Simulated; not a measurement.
# H_O in SnO2 (P4_2/mnm), charge +1

How does the lattice of SnO2 (P4_2/mnm) respond to H_O at charge +1, and which states lie at the filling edge? The model is a cell of 36 host atoms with 1 O taken out and 1 H put in.

Main program and level: unnamed code; plane-wave PAW DFT, PBEsol; relaxation and single points of a defect supercell at fixed charge in a uniform background.

**1. Set-up**

The cell holds 36 atoms: 12 Sn, 23 O and 1 H. Cell: a = 6.744 Å, b = 6.744 Å, c = 9.637 Å, α = 90.0°, β = 90.0°, γ = 90.0°. It derives from SnO2 (space group P4_2/mnm). Nearest the centre at fractional (0.500, 0.694, 0.500): H20 at 0.00 Å, Sn14 at 2.07 Å, Sn28 at 2.07 Å, Sn16 at 2.07 Å, O18 at 2.61 Å, O36 at 2.92 Å, O34 at 2.92 Å, O24 at 2.92 Å. The cell carries charge +1.

Structure file:

```xyz
36
Lattice="4.7684 4.7684 0.0000 -4.7684 4.7684 0.0000 0.0000 0.0000 9.6373" Properties=species:S:1:pos:R:3 pbc="T T T"
Sn   -2.3842    2.3842    1.6062
Sn    2.3842    2.3842    1.6062
Sn    0.0000    0.0000    0.0000
Sn    0.0000    4.7684    0.0000
O    -3.8445    3.8445    1.6062
O     0.9239    3.8445    1.6062
O    -0.9239    0.9239    1.6062
O    -0.9239    5.6923    1.6062
O     1.4603    1.4603    0.0000
O     1.4603    6.2287    0.0000
O    -1.4603    3.3081    0.0000
O     3.3081    3.3081    0.0000
Sn   -2.3842    2.3842    4.8186
Sn    2.3842    2.3842    4.8186
Sn    0.0000    0.0000    3.2124
Sn    0.0000    4.7684    3.2124
O    -3.8445    3.8445    4.8186
O     0.9239    3.8445    4.8186
O    -0.9239    0.9239    4.8186
H    -0.9239    5.6923    4.8186
O     1.4603    1.4603    3.2124
O     1.4603    6.2287    3.2124
O    -1.4603    3.3081    3.2124
O     3.3081    3.3081    3.2124
Sn   -2.3842    2.3842    8.0311
Sn    2.3842    2.3842    8.0311
Sn    0.0000    0.0000    6.4249
Sn    0.0000    4.7684    6.4249
O    -3.8445    3.8445    8.0311
O     0.9239    3.8445    8.0311
O    -0.9239    0.9239    8.0311
O    -0.9239    5.6923    8.0311
O     1.4603    1.4603    6.4249
O     1.4603    6.2287    6.4249
O    -1.4603    3.3081    6.4249
O     3.3081    3.3081    6.4249
```

The host's dielectric constants go in as inputs: (4.59, 4.59, 4.90) for the electrons alone, (13.49, 13.49, 10.42) with the ions, computed on the host (DFPT, PBEsol).

The cell's shortest repeat is 6.7 Å.

**2. Geometry, PBEsol**

Random displacements of about 0.05 Å break the site symmetry at the start, so that the relaxation can reach a distorted minimum if there is one. Forces are taken at one point at (¼, ¼, ¼). The cell holds 1 electron fewer than the neutral one, with a uniform background that keeps it neutral on the whole.

Contents of qp1.relax/input.yaml:

```yaml
crystal:
  lattice:
    - [4.76840094, 4.76840094, 0.0]
    - [-4.76840094, 4.76840094, 0.0]
    - [0.0, 0.0, 3.21242822]
  atoms:
    - { symbol: Sn, position: [0.0, 0.5, 0.5] }
    - { symbol: Sn, position: [0.5, 0.0, 0.5] }
    - { symbol: Sn, position: [0.0, 0.0, 0.0] }
    - { symbol: Sn, position: [0.5, 0.5, 0.0] }
    - { symbol: O, position: [0.0, 0.80625417, 0.5] }
    - { symbol: O, position: [0.5, 0.30625417, 0.5] }
    - { symbol: O, position: [0.0, 0.19374583, 0.5] }
    - { symbol: O, position: [0.5, 0.69374583, 0.5] }
    - { symbol: O, position: [0.30625417, 0.0, 0.0] }
    - { symbol: O, position: [0.80625417, 0.5, 0.0] }
    - { symbol: O, position: [0.19374583, 0.5, 0.0] }
    - { symbol: O, position: [0.69374583, 0.0, 0.0] }
  supercell: [1, 1, 3]
  defects: [{ substitution: { at: 19, symbol: H } }]
total_charge: 1
basis:
  ecutwfc: 420
  xc_grid: 2
hamiltonian:
  xc: pbesol
kpoints:
  mp_grid: { grid: [1, 1, 1], shift: [0.25, 0.25, 0.25] }
scf:
  occupations: { method: fixed }
  max_iter: 60
output:
  forces: true
  charged_corrections: { epsilon: [4.59, 4.59, 4.9], static_epsilon: [13.49, 13.49, 10.42] }
relax:
  f_tol: 0.02
  max_steps: 80
  random_displacement: { amplitude: 0.05, seed: 7552 }
checkpoint:
  write: "../qp1.relax.run"
  compress: false
  write_wavefunctions: true
  write_every: 100000
```

The run is started by

```sh
$ dft run input.yaml --threads 2 --pin off --max-ram 3768MiB --backend cpu --events-out ev --progress --plain --runs-dir out
```

Numbers of over 12 decimals in the logs are rounded to 6 here.

What it wrote:

```text
[... repeated set-up lines and file paths are left out, and long positions are rounded to six places ...]
Engine: dft, aarch64-unknown-linux-gnu
Pseudopotentials: kind: paw
Pseudopotential: Sn, paw, valence charge 14, recommended cutoff 420 eV (normal), Sn.paw
Pseudopotential: O, paw, valence charge 6, recommended cutoff 420 eV (normal), O.paw
Pseudopotential: H, paw, valence charge 1, recommended cutoff 420 eV (normal), H.paw
Functional definition: PBEsol
  exchange = pbesol_x
  correlation = pbesol_c
Crystal: 36 atoms, lattice volume = 438.258 Å³
Basis set: ecut = 420 eV, 8561 PW (Γ), exchange–correlation on 96×96×144 points (8 copies of the dense FFT grid, shifted against one another)
Bands: 189, of which v1, the nominal top of the filled ones, is band 153 counted from 1 (152 counted from 0)
Symmetry: 1 space group operations
k-points: 1
Non-local potential: Sn, projectors of the file, l = 0: 2, l = 1: 2, l = 2: 2, l = 3: 2
Non-local potential: O, projectors of the file, l = 0: 2, l = 1: 2, l = 2: 1
Non-local potential: H, projectors of the file, l = 0: 2, l = 1: 1
PAW form: soft (Blöchl's): semilocal exchange-correlation on the pseudo side does not see the compensation charge
PAW frozen core: Sn, regenerated for the run's functional, and the local potential with it (the file was generated under x = pbe(κ = 0.804, μ = 0.219515), c = pbe(β = 0.066725))
PAW frozen core: O, regenerated for the run's functional, and the local potential with it (the file was generated under x = pbe(κ = 0.804, μ = 0.219515), c = pbe(β = 0.066725))
PAW one-centre angular grid: Sn, 590 points (default); XC on 64 Gauss nodes
PAW one-centre angular grid: O, 110 points (default); XC on 64 Gauss nodes
PAW one-centre angular grid: H, 110 points (default); XC on 64 Gauss nodes
Initial density: superposition of atomic densities (neutral atoms scaled as one to the charged cell's electrons: chi_scale 0, normalization atom), corrected by the library's trained network
Initial wavefunctions: pseudopotential atomic-orbital guess
Functional: x = pbesol(κ = 0.804, μ = 0.123457), c = pbesol(β = 0.046)
SCF iter   1: F=—  HF=-84321.995499 eV  |F-HF|=—  |Δ(HF+E_count)|=         —  Δρ=1.33e-2  dr2=8.88e-1  ethr=1.77e-3  ⟨swp⟩=4.0  Hψ=611  notcnv=0  defer=34
preconditioner: auto → Resta (q_TF=auto, 2.570 Å⁻¹)  ε∞=3.6  [insulator: Δε(μ)=2.498 eV  Ē_g=19.327 eV  n_scr=122 (ndim 8)  ℏωp=31.0 eV  f_vac=0.027  ε∞_Penn≈3.6]
SCF iter   2: F=—  HF=-84321.757681 eV  |F-HF|=—  |Δ(HF+E_count)|=   2.38e-1  Δρ=3.55e-3  dr2=8.57e-2  ethr=2.90e-4  ⟨swp⟩=2.0  Hψ=265  notcnv=0  defer=34
SCF iter   3: F=—  HF=-84321.732479 eV  |F-HF|=—  |Δ(HF+E_count)|=   2.52e-2  Δρ=1.66e-3  dr2=1.95e-2  ethr=2.80e-5  ⟨swp⟩=3.0  Hψ=231  notcnv=0  defer=34
SCF iter   4: F=—  HF=-84321.725055 eV  |F-HF|=—  |Δ(HF+E_count)|=   7.42e-3  Δρ=8.07e-4  dr2=2.38e-3  ethr=6.38e-6  ⟨swp⟩=3.0  Hψ=303  notcnv=0  defer=34
SCF iter   5: F=—  HF=-84321.724368 eV  |F-HF|=—  |Δ(HF+E_count)|=   6.87e-4  Δρ=3.55e-4  dr2=4.94e-4  ethr=7.77e-7  ⟨swp⟩=2.0  Hψ=265  notcnv=0  defer=34
SCF iter   6: F=—  HF=-84321.724298 eV  |F-HF|=—  |Δ(HF+E_count)|=   7.00e-5  Δρ=1.00e-4  dr2=4.13e-5  ethr=1.61e-7  ⟨swp⟩=2.0  Hψ=227  notcnv=0  defer=34
SCF iter   7: F=—  HF=-84321.724300 eV  |F-HF|=—  |Δ(HF+E_count)|=   1.72e-6  Δρ=5.15e-5  dr2=1.10e-5  ethr=3.27e-9  ⟨swp⟩=5.0  Hψ=590  notcnv=0
SCF iter   8: F=-84321.724300 eV  HF=-84321.724300 eV  |F-HF|=3.13e-7  |Δ(HF+E_count)|=   1.26e-7  Δρ=1.30e-5  dr2=8.25e-7  ethr=3.27e-9  ⟨swp⟩=4.0  Hψ=508  notcnv=0
SCF 1 converged in 8 iterations: F = -84321.724300 eV  dr2 = 8.25e-7
  greatest PAW one-centre occupation: 0.997 electrons in one spin orbital (limit 2), on the Sn atom at site 1 (counted from 0), in its partial waves of l = 2
relax step   1: F+E_penalty+E_count = -84321.72430033 eV  Δ(F+E_penalty+E_count) = +0.000e0 eV  max|allowed force component| = 1.857e0 eV/Å  Δτ_max = 0.0000 Å  (8 SCF iters, dr2 threshold 1.00e-5 eV, accepted)
[... the SCF cycles and remarks between the steps are left out from here to the last step ...]
relax step   2: F+E_penalty+E_count = -84322.52538635 eV  Δ(F+E_penalty+E_count) = -8.011e-1 eV  max|allowed force component| = 8.982e-1 eV/Å  Δτ_max = 0.1547 Å  (7 SCF iters, dr2 threshold 1.00e-4 eV, accepted)
relax step   3: F+E_penalty+E_count = -84322.62539580 eV  Δ(F+E_penalty+E_count) = -1.000e-1 eV  max|allowed force component| = 3.450e-1 eV/Å  Δτ_max = 0.1810 Å  (6 SCF iters, dr2 threshold 5.04e-5 eV, accepted)
relax step   4: F+E_penalty+E_count = -84322.66958919 eV  Δ(F+E_penalty+E_count) = -4.419e-2 eV  max|allowed force component| = 3.412e-1 eV/Å  Δτ_max = 0.1751 Å  (7 SCF iters, dr2 threshold 1.76e-5 eV, accepted)
relax step   5: F+E_penalty+E_count = -84322.68225256 eV  Δ(F+E_penalty+E_count) = -1.266e-2 eV  max|allowed force component| = 9.671e-2 eV/Å  Δτ_max = 0.0563 Å  (5 SCF iters, dr2 threshold 1.72e-5 eV, accepted)
relax step   6: F+E_penalty+E_count = -84322.68399823 eV  Δ(F+E_penalty+E_count) = -1.746e-3 eV  max|allowed force component| = 7.497e-2 eV/Å  Δτ_max = 0.0370 Å  (7 SCF iters, dr2 threshold 7.51e-7 eV, accepted)
relax step   7: F+E_penalty+E_count = -84322.67692864 eV  Δ(F+E_penalty+E_count) = +7.070e-3 eV  max|allowed force component| = 8.361e-2 eV/Å  Δτ_max = 0.0545 Å  (7 SCF iters, dr2 threshold 4.52e-7 eV, rejected (line search))
relax step   8: F+E_penalty+E_count = -84322.67622713 eV  Δ(F+E_penalty+E_count) = +7.771e-3 eV  max|allowed force component| = 2.344e-1 eV/Å  Δτ_max = 0.0221 Å  (8 SCF iters, rejected (line search))
relax step   9: F+E_penalty+E_count = -84322.68518152 eV  Δ(F+E_penalty+E_count) = -1.183e-3 eV  max|allowed force component| = 2.164e-2 eV/Å  Δτ_max = 0.0110 Å  (7 SCF iters, accepted)
SCF iter   1: F=—  HF=-84322.685770 eV  |F-HF|=—  |Δ(HF+E_count)|=         —  Δρ=4.46e-4  dr2=6.58e-4  ethr=1.62e-6  ⟨swp⟩=5.0  Hψ=399  notcnv=0  defer=34
SCF iter   2: F=—  HF=-84322.685587 eV  |F-HF|=—  |Δ(HF+E_count)|=   1.83e-4  Δρ=2.11e-4  dr2=1.32e-4  ethr=2.15e-7  ⟨swp⟩=2.0  Hψ=233  notcnv=0  defer=28
SCF iter   3: F=—  HF=-84322.685553 eV  |F-HF|=—  |Δ(HF+E_count)|=   3.39e-5  Δρ=6.82e-5  dr2=1.76e-5  ethr=4.32e-8  ⟨swp⟩=2.0  Hψ=315  notcnv=0  defer=27
SCF iter   4: F=—  HF=-84322.685253 eV  |F-HF|=—  |Δ(HF+E_count)|=   2.99e-4  Δρ=2.35e-5  dr2=2.46e-6  ethr=5.74e-9  ⟨swp⟩=2.0  Hψ=253  notcnv=0  defer=27
SCF iter   5: F=—  HF=-84322.685253 eV  |F-HF|=—  |Δ(HF+E_count)|=   3.57e-7  Δρ=6.84e-6  dr2=2.32e-7  ethr=8.02e-10  ⟨swp⟩=2.0  Hψ=232  notcnv=0  defer=27
SCF iter   6: F=-84322.685253 eV  HF=-84322.685253 eV  |F-HF|=5.18e-8  |Δ(HF+E_count)|=   1.89e-9  Δρ=4.39e-6  dr2=7.65e-8  ethr=3.27e-11  ⟨swp⟩=5.0  Hψ=601  notcnv=0
SCF 10 converged in 6 iterations: F = -84322.685253 eV  dr2 = 7.65e-8
relax step  10: F+E_penalty+E_count = -84322.68525301 eV  Δ(F+E_penalty+E_count) = -7.148e-5 eV  max|allowed force component| = 8.046e-3 eV/Å  Δτ_max = 0.0082 Å  (6 SCF iters, accepted)
NSCF: frozen V_eff on 1 k-points
the band table was solved once a step of the walk had ended and its energy, with any forces and stress, was formed, with the checks that follow a solve (866 applications of the Hamiltonian). They found nothing against the state; [...]
SCF converged after 6 iterations
Free energy (F): -84322.685253 eV
Harris-Foulkes:  -84322.685253 eV  (|F-HF|=5.18e-8)
Internal energy: -84322.685253 eV  (E = F + TS)
E sigma→0 (E₀):  -84322.685253 eV
Fermi energy:    8.628483 eV
--- Per-component energies (eV) ---
  E_band       = -872.153332
  E_kinetic    = 6296.461416
  E_local      = -17450.625445  (includes V_loc(G=0)·N_el)
  E_nonlocal   = 784.384552
  E_hartree    = 9030.382875
  E_xc         = -6187.009180
  E_vxc        = -3273.681780  (∫ρ·V_xc dr)
  E_paw        = -52423.057802  (= ΣΔE_a)
  E_vpaw       = -5289.513884  (= ΣTr[D̂ρ^β])
  E_aug_tail   = 0.055653  (compensation charges beyond the density's cutoff)
  E_ewald      = -24377.507021
  E_core_change = 4.229699  (= ΣΔE_core)
  E_smearing   = -0.000000  (= −TS)
  E_closure    = 0.000000  (closes the sum)
  E_deformation_potential = 17.335880  (in the stress; not in F)
  Σ components = -84322.685253   (vs F -84322.685253, Δ=0.00e0)
--- Forces (eV/Å), atoms counted from 1 ---
  atom   1  Sn    -0.00197384     0.00326793    -0.00030309
  atom   2  Sn    -0.00007422    -0.00581336     0.00219722
  atom   3  Sn     0.00359142     0.00239839    -0.00450685
  atom   4  Sn    -0.00239525    -0.00064536    -0.00548035
  atom   5  O     -0.00011587     0.00063594    -0.00147486
  atom   6  O      0.00029309     0.00174302    -0.00222162
  atom   7  O     -0.00132103    -0.00026670    -0.00094592
  atom   8  O      0.00067306    -0.00213586     0.00251170
  atom   9  O      0.00107956     0.00108565     0.00238228
  atom  10  O      0.00119844     0.00077356     0.00126825
  atom  11  O     -0.00025160    -0.00114319     0.00083664
  atom  12  O     -0.00156548    -0.00129777     0.00248004
  atom  13  Sn    -0.00145605    -0.00090593     0.00804690
  atom  14  Sn    -0.00157203     0.00133154     0.00044906
  atom  15  Sn     0.00408884    -0.00073504     0.00587307
  atom  16  Sn    -0.00191011     0.00085921     0.00756376
  atom  17  O     -0.00119160    -0.00338172    -0.00320692
  atom  18  O     -0.00159092    -0.00320091    -0.00271172
  atom  19  O     -0.00001449     0.00317776    -0.00271199
  atom  20  H      0.00036325     0.00174602    -0.00546003
  atom  21  O     -0.00081650    -0.00119261    -0.00139259
  atom  22  O      0.00032412     0.00228738    -0.00325017
  atom  23  O     -0.00063851     0.00118143    -0.00214023
  atom  24  O      0.00263457     0.00161463    -0.00162988
  atom  25  Sn     0.00234078    -0.00144299    -0.00693364
  atom  26  Sn    -0.00447597    -0.00013041    -0.00400172
  atom  27  Sn    -0.00069676     0.00125862    -0.00078953
  atom  28  Sn     0.00117370    -0.00100688    -0.00179713
  atom  29  O      0.00033360     0.00108981     0.00314190
  atom  30  O      0.00075887     0.00205065     0.00360014
  atom  31  O      0.00031441    -0.00159120     0.00243341
  atom  32  O     -0.00094559    -0.00179084     0.00310603
  atom  33  O      0.00065230     0.00015072     0.00165553
  atom  34  O     -0.00026169    -0.00147913     0.00090749
  atom  35  O      0.00332856     0.00190403     0.00056416
  atom  36  O      0.00011863    -0.00041135     0.00197145
  max |Σ_I F_I| component: 3.08e-5 eV/Å
--- Charged-cell corrections in eV (Makov–Payne, q = +1.000 e, ε = [13.490, 13.490, 10.420]) ---
  F (periodic)     = -84322.685253  (uncorrected; the corrections below are reported, never added to it)
  E_corr1          = +0.197858  (monopole, q²α_M/2ε̄L, of the cell on which ε is isotropic)
  F Makov-Payne    = -84322.487395  (F + E_corr1; no measured alignment; for a localised charge, not one spread in a band: unchecked)
  no potential alignment in this run, which stands beside a crystal: run the host's input off dft write-host-input, and read the two finished runs by dft place-levels (neither reads a slab, a wire or a sheet, whose cell leaves a vacuum)
--- Band table (eV) ---
  k-point 0: bands = ["-12.1357", "-11.9648", "-11.9504", "-11.9103", [... 181 left out ...] "19.3411", "19.4256", "19.5384", "19.6972"]
--- Relaxed structure (10 steps of the walk, 8 accepted, 0 SCFs on fresh bases) ---
  F+E_penalty+E_count = -84322.68525301 eV   max|allowed force component| = 8.046e-3 eV/Å
  atoms:
    - { symbol: Sn, position: [-0.000586, 0.501725, 0.165914] }
    - { symbol: Sn, position: [0.499608, -0.003445, 0.165800] }
    - { symbol: Sn, position: [-0.000330, 0.002552, -0.000367] }
    - { symbol: Sn, position: [0.499584, 0.495802, -0.000178] }
    - { symbol: O, position: [0.002965, 0.807506, 0.166443] }
    - { symbol: O, position: [0.503203, 0.302397, 0.166847] }
    - { symbol: O, position: [-0.003016, 0.194964, 0.168573] }
    - { symbol: O, position: [0.496093, 0.691550, 0.166076] }
    - { symbol: O, position: [0.306030, 0.002040, -0.000337] }
    - { symbol: O, position: [0.805235, 0.502110, -0.000441] }
    - { symbol: O, position: [0.193813, 0.495363, -0.000372] }
    - { symbol: O, position: [0.693405, -0.004651, -0.000344] }
    - { symbol: Sn, position: [-0.000641, 0.499779, 0.499569] }
    - { symbol: Sn, position: [0.499749, 0.013713, 0.499632] }
    - { symbol: Sn, position: [-0.000540, -0.001174, 0.333437] }
    - { symbol: Sn, position: [0.499371, 0.496741, 0.327975] }
    - { symbol: O, position: [0.004101, 0.805799, 0.499603] }
    - { symbol: O, position: [0.503535, 0.317241, 0.499723] }
    - { symbol: O, position: [-0.004045, 0.194119, 0.499705] }
    - { symbol: H, position: [0.497980, 0.691543, 0.498345] }
    - { symbol: O, position: [0.307882, -0.003356, 0.335684] }
    - { symbol: O, position: [0.803530, 0.508353, 0.334531] }
    - { symbol: O, position: [0.195260, 0.501598, 0.334372] }
    - { symbol: O, position: [0.691145, -0.009545, 0.335647] }
    - { symbol: Sn, position: [-0.000282, 0.501923, 0.833334] }
    - { symbol: Sn, position: [0.499551, -0.003980, 0.833558] }
    - { symbol: Sn, position: [-0.000557, -0.001242, 0.665836] }
    - { symbol: Sn, position: [0.499680, 0.495225, 0.671893] }
    - { symbol: O, position: [0.002691, 0.807643, 0.832826] }
    - { symbol: O, position: [0.502981, 0.301759, 0.833061] }
    - { symbol: O, position: [-0.002483, 0.195216, 0.830640] }
    - { symbol: O, position: [0.496166, 0.690965, 0.833240] }
    - { symbol: O, position: [0.307944, -0.003555, 0.663563] }
    - { symbol: O, position: [0.803542, 0.508892, 0.664777] }
    - { symbol: O, position: [0.195628, 0.502294, 0.664681] }
    - { symbol: O, position: [0.691073, -0.008520, 0.663714] }
```

Run time: 63 s. Hardware: 2 threads of Arm Neoverse V2, shared host; peak memory 0.78 GiB; 2 min of CPU time.

Step by step:

```tsv
step	energy less that of the first step (eV)	largest force component (eV/Å)
1	0.0000	1.8568
2	-0.8011	0.8982
3	-0.9011	0.3450
4	-0.9453	0.3412
5	-0.9580	0.0967
6	-0.9597	0.0750
7	-0.9526	0.0836
8	-0.9519	0.2344
9	-0.9609	0.0216
10	-0.9610	0.0080
```

Relaxation steps 7, 8 were tried and not accepted.

The atoms that moved most (Å, from the sites as typed, ahead of the random displacement, the mean shift of all atoms taken out):

```tsv
atom	dx	dy	dz	length
Sn14	-0.067	0.067	0.000	0.094
O18	-0.036	0.072	0.001	0.080
O24	0.033	-0.055	0.026	0.069
O34	-0.055	0.032	-0.015	0.066
O36	0.028	-0.051	-0.025	0.063
O22	-0.053	0.030	0.015	0.062
Sn28	0.021	-0.021	0.054	0.062
Sn16	0.013	-0.016	-0.048	0.052
```

The relaxed structure:

```xyz
36
Lattice="4.7684 4.7684 0.0000 -4.7684 4.7684 0.0000 0.0000 0.0000 9.6373" Properties=species:S:1:pos:R:3 pbc="T T T"
Sn   -2.3952    2.3896    1.5990
Sn    2.3988    2.3659    1.5979
Sn   -0.0137    0.0106   -0.0035
Sn    0.0180    4.7464   -0.0017
O    -3.8364    3.8646    1.6041
O     0.9575    3.8414    1.6080
O    -0.9440    0.9153    1.6246
O    -0.9320    5.6632    1.6005
O     1.4495    1.4690   -0.0033
O     1.4454    6.2339   -0.0042
O    -1.4379    3.2863   -0.0036
O     3.3286    3.2843   -0.0033
Sn   -2.3862    2.3801    4.8145
Sn    2.3176    2.4484    4.8151
Sn    0.0030   -0.0082    3.2134
Sn    0.0125    4.7499    3.1608
O    -3.8228    3.8619    4.8148
O     0.8883    3.9138    4.8160
O    -0.9449    0.9063    4.8158
H    -0.9230    5.6721    4.8027
O     1.4841    1.4521    3.2351
O     1.4075    6.2556    3.2240
O    -1.4607    3.3229    3.2224
O     3.3412    3.2501    3.2347
Sn   -2.3947    2.3920    8.0311
Sn    2.4010    2.3631    8.0332
Sn    0.0033   -0.0086    6.4169
Sn    0.0212    4.7441    6.4752
O    -3.8383    3.8640    8.0262
O     0.9595    3.8373    8.0285
O    -0.9427    0.9190    8.0051
O    -0.9289    5.6607    8.0302
O     1.4854    1.4514    6.3949
O     1.4050    6.2582    6.4066
O    -1.4623    3.3280    6.4057
O     3.3359    3.2547    6.3964
```

The largest force component ends at 0.0080 eV/Å, within the tolerance of 0.02 eV/Å. The energy fell by 0.96 eV, counted from the randomly displaced start.

Neighbours of H20 at the end:

```tsv
atom	distance (Å)
Sn16	2.103
Sn28	2.133
Sn14	2.173
O18	2.524
O24	2.867
O22	2.875
O23	2.882
O36	2.886
O21	2.887
O34	2.887
O35	2.891
O33	2.899
```

(Part 1 of 2 ends here.)

[Logs are printed without paths, hosts, clocks, repeated set-up lines and the standing remarks that a program may print on its own settings, such as how far it seeks lower states.]

[Hosts, paths, dates, database ids (printed as entryN), source tags and the programs' standing remarks are cut or masked in the printed files.]

[A defect's name tells the site on which it was built; relaxed atoms can leave that site.]

[For some hosts the program warned that the k-mesh of the response run may be too coarse for force constants and the static dielectric constant; such warnings are not shown here.]
